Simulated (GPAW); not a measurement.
# Energy-loss spectra of PbSe (Clausthalite) at finite momentum

What would EELS show for PbSe (Clausthalite) at finite q?

Method: DFT, PBE, plane-wave PAW (GPAW data sets), scalar-relativistic, RPA, finite momentum transfer, in GPAW 26.7.0.

### Step 1. Starting point

Symmetry: Fm-3m, No. 225, cubic system. The conventional cell has a = 6.121 Å, b = 6.121 Å, c = 6.121 Å, α = 90.00°, β = 90.00°, γ = 90.00°. Pb has 6 Se at 3.06 Å nearest. Nearest to Se lie 6 Pb at 3.06 Å. Farther neighbours and most contacts between anions are not listed.

### Step 2. Ground state

The self-consistent density comes first; it also tells whether there is a gap, which decides the occupations and the need for a Drude term.

This step: DFT, PBE, plane-wave PAW (GPAW data sets), scalar-relativistic, ground state (GPAW 26.7.0).

Contents of gs.py:

```python
from ase import Atoms
from ase.dft.bandgap import bandgap
from gpaw import GPAW, PW, FermiDirac

atoms = Atoms(['Pb', 'Se'],
              cell=[[0.000000000000, 3.060650000000, 3.060650000000],
                    [3.060650000000, 0.000000000000, 3.060650000000],
                    [3.060650000000, 3.060650000000, 0.000000000000]],
              scaled_positions=[[0.000000000000, 0.000000000000, 0.000000000000],
                                [0.500000000000, 0.500000000000, 0.500000000000]],
              pbc=[True, True, True])
atoms.calc = GPAW(mode=PW(500), xc='PBE', kpts={'size': (6, 6, 6), 'gamma': True},
                  occupations=FermiDirac(0.05), maxiter=150, txt='gs.txt')
print('energy (eV)', atoms.get_potential_energy())
print('Fermi level (eV)', atoms.calc.get_fermi_level())
print('valence electrons', atoms.calc.get_number_of_electrons())
print('gap (eV)', bandgap(atoms.calc, output=None)[0])
print('direct gap (eV)', bandgap(atoms.calc, direct=True, output=None)[0])
atoms.calc.write('gs.gpw')
```

Command:

```console
OMP_NUM_THREADS=1 python gs.py
```

Numbers of over 12 decimals in the logs are rounded to 6 here.

Output:

```text
__  _  _
 | _ |_)|_||  |
 |__||  | ||/\| - 26.7.0

Versions:
  Python: 3.12.14
  ASE:    3.29.0
  Numpy:  2.5.5
  Scipy:  1.18.1
  Libxc:  7.0.0

Input parameters:
  mode=PW(ecut=500.0),
  kpts=MonkhorstPack(size=(6, 6, 6), gamma=True),
  maxiter=150,
  occupations=Occupations(name='fermi-dirac', width=0.05, fixmagmom=False),
  xc=XC(name='PBE')

Diagonalizing LCAO Hamiltonian
Converting LCAO to pw mode

[...]
|          2 |       -10.720 |     2.000 |
|          3 |       -10.720 |     2.000 |
[...]
|         11 |        10.792 |     0.000 |
|         12 |        10.792 |     0.000 |

Gap: 0.244 eV
Transition (v -> c):
  (s=0, k=15, n=9, [0.50, 0.50, 0.50]) -> (s=0, k=15, n=10, [0.50, 0.50, 0.50])
No difference between direct/indirect transitions

--- standard output ---
energy (eV) -8.396356
Fermi level (eV) 6.261444
valence electrons 20.0
gap (eV) 0.243829
direct gap (eV) 0.243829
[key lines of the parts left out:]
Converged in 8 steps
Free energy:      -8.396874
dipole moment: (-25.873335, -25.873335, -25.873335)  # |e|*Ang
```

It took 7.4 s on 1 thread of Arm Neoverse V1, shared host; peak memory 0.14 GiB.

This step gave:

| Item | Value |
| --- | --- |
| energy | -8.396 eV |
| Fermi energy | 6.261 eV |
| gap on the k-mesh | 0.2438 eV |
| direct gap on the mesh | 0.2438 eV |
| electrons | 20 |

There is a gap, 0.24 eV on this mesh (points off the mesh can give less).

### Step 3. Bands for the response

At the fixed density, many empty bands are solved on the mesh of the response, since the spectrum sums over them.

This step: DFT, PBE, plane-wave PAW (GPAW data sets), scalar-relativistic, bands at fixed density (GPAW 26.7.0).

Contents of nscf.py:

```python
from ase.dft.bandgap import bandgap
from gpaw import GPAW, FermiDirac

calc = GPAW('gs.gpw').fixed_density(kpts={'size': (10, 10, 10), 'gamma': True}, nbands=45, convergence={'bands': 39},
                                    occupations=FermiDirac(0.001), txt='nscf.txt')
print('gap (eV)', bandgap(calc, output=None)[0])
print('direct gap (eV)', bandgap(calc, direct=True, output=None)[0])
print('top band over the Fermi level (eV)', min(calc.get_eigenvalues(kpt=k)[38] for k in range(len(calc.get_ibz_k_points()))) - calc.get_fermi_level())
calc.write('full.gpw', mode='all')
```

Command:

```console
OMP_NUM_THREADS=1 python nscf.py
```

Output:

```text
Diagonalizing LCAO Hamiltonian
Converting LCAO to pw mode
convergence criteria:
- Maximum integral of absolute [eigenst]ate change: 4e-08 eV^2 / valence electron
maximum number of iterations: 150

SCF iterations
|iter     |      energy | eigst |  dens |
|iter:   1||             | +3.66 |       |
|iter:   2||             | +2.27 |       |
|iter:   3||             | +1.38 |       |
[...]
|iter:  16||             | -6.99 |       |
|iter:  17||             | -7.31 |       |
|iter:  18||             | -7.61c|       |
SCF steps: 18
  __  _  _
 | _ |_)|_||  |
 |__||  | ||/\| - 26.7.0

Versions:
  Python: 3.12.14
  ASE:    3.29.0
  Numpy:  2.5.5
  Scipy:  1.18.1
  Libxc:  7.0.0

Input parameters:
  mode=PW(ecut=500.0),
  convergence={'bands': 39},
  gpts=array([24, 24, 24]),
  kpts=MonkhorstPack(size=(10, 10, 10), gamma=True),
  maxiter=150,
  nbands=45,
  occupations=Occupations(name='fermi-dirac', width=0.001, fixmagmom=False),
  parallel={},
  xc=XC(name='PBE')

--- standard output ---
gap (eV) 0.243829
direct gap (eV) 0.243829
top band over the Fermi level (eV) 29.402686
```

Wall time 1.8 min (1 thread); peak memory 0.21 GiB.

### Step 4. Loss at finite momentum

At finite momentum transfer the loss function −Im 1/ε shows plasmons and single-particle transitions.

This step: DFT, PBE, plane-wave PAW (GPAW data sets), scalar-relativistic, RPA, finite momentum transfer (GPAW 26.7.0).

Contents of eels.py:

```python
import numpy as np
from gpaw.response.df import DielectricFunction

df = DielectricFunction('full.gpw', frequencies={'type': 'nonlinear', 'domega0': 0.03, 'omega2': 8},
                        ecut=60,
                        eta=0.1,
                        nbands=39,
                        txt='df.txt')
for i, q_c in enumerate([[0.1000000000, 0.0000000000, 0.0000000000], [0.2000000000, 0.0000000000, 0.0000000000], [0.5000000000, 0.0000000000, 0.0000000000]]):
    df.get_eels_spectrum(xc='RPA', q_c=np.array(q_c), filename=f'eels_{i}.csv')
```

Command:

```console
OMP_NUM_THREADS=1 python eels.py
```

Output:

```text
Using integrator: PointIntegrator
NonLinearFrequencyDescriptor(from 0.000 to 49.845 eV, 465 points)
Nonperiodic BCs:  [False False False]
Using integrator: PointIntegrator
NonLinearFrequencyDescriptor(from 0.000 to 49.845 eV, 465 points)
Nonperiodic BCs:  [False False False]

Calculating chi0 body with:
    Ground state adapter containing:
    Number of spins: 1
    Number of kpoints: 1000
    Number of irreducible kpoints: 47
    Number of completely occupied states: 10
    Number of partially occupied states: 10

    Linear response parametrization:
    q_c: [0.1, 0.0, 0.0]
    Number of frequency points: 465
    Planewave cutoff: 60.0
    Number of bands: 39
    Number of planewaves: 59
    Broadening (eta): 0.1

Integrating chi0 body.

Symmetries of q_c:
    Direct symmetries (Uq -> q): 6
    Indirect symmetries (TUq -> q): 0
In total 6 allowed symmetries.

220 groups of equivalent kpoints. 78.0% reduction.

Integral kind: spectral function
```

It took 52 s on 1 thread; peak memory 0.33 GiB.

This step gave:

- centre of weight of the strongest loss peak in the window: 15.05 eV

The loss function −Im 1/ε(q,E) has structure finer than the step of the table below, so its rows give means over 1 eV, whole bins alone (the curve runs from 0 to 29.3 eV). Peaks (eV: height): q = 0.18 Å⁻¹ 15.1: 2.61, 19.8: 1.15, 21.6: 1.24; q = 0.36 Å⁻¹ 8.6: 0.779, 15.1: 2.01, 19.8: 1.19, 21.6: 1.31; q = 0.89 Å⁻¹ 9.2: 0.787, 22.3: 1.72.

The momentum lies along (-0.58, 0.58, 0.58); shown as far as the bands summed reach, 29 eV; sum at mesh points, not converged in k. Table of loss function −Im 1/ε(q,E) by energy loss; means over each step:

```csv
energy loss (eV),q = 0.18 Å⁻¹,q = 0.36 Å⁻¹,q = 0.89 Å⁻¹
1,0.00749,0.00350,0.00105
2,0.0172,0.0156,0.00597
3,0.0278,0.0265,0.0165
4,0.0609,0.0397,0.0341
5,0.104,0.0795,0.0647
6,0.229,0.155,0.108
7,0.332,0.271,0.133
8,0.460,0.501,0.253
9,0.462,0.664,0.649
10,0.555,0.534,0.524
11,0.713,0.611,0.517
12,0.892,0.818,0.448
13,0.972,0.884,0.530
14,1.49,1.27,0.591
15,2.33,1.85,0.776
16,1.62,1.69,0.738
17,0.848,0.959,0.831
18,0.597,0.689,0.797
19,0.836,0.872,0.873
20,1.04,1.02,1.08
21,0.958,1.02,1.18
22,1.12,1.21,1.57
23,0.826,0.928,1.41
24,0.538,0.590,0.896
25,0.447,0.481,0.648
26,0.417,0.437,0.579
27,0.523,0.492,0.570
28,0.521,0.516,0.548
```

### Step 5. Results

- centre of weight of the strongest loss peak in the window (loss at finite momentum, q = 0.18 per Å): 15.0 eV

At q = 0.18 Å⁻¹ the loss function has distinct maxima near 12.5 eV, 15.0 eV, 19.8 eV and 21.6 eV. Heights and fine structure depend on the k-mesh and the broadening typed. Spin-orbit coupling is left out although heavy atoms are present. The window ends at 29 eV, and stronger loss can lie above it. Excitons are missing, and the PBE gap sets the onset of loss too low as a rule.

[Machine, clock and banner lines and Python warnings are left out of the logs.]

[Logs are printed without paths, hosts, clocks, repeated set-up lines and the standing remarks that a program may print on its own settings, such as how far it seeks lower states.]

[Hosts, paths, dates, database ids (printed as entryN), source tags and the programs' standing remarks are cut or masked in the printed files.]
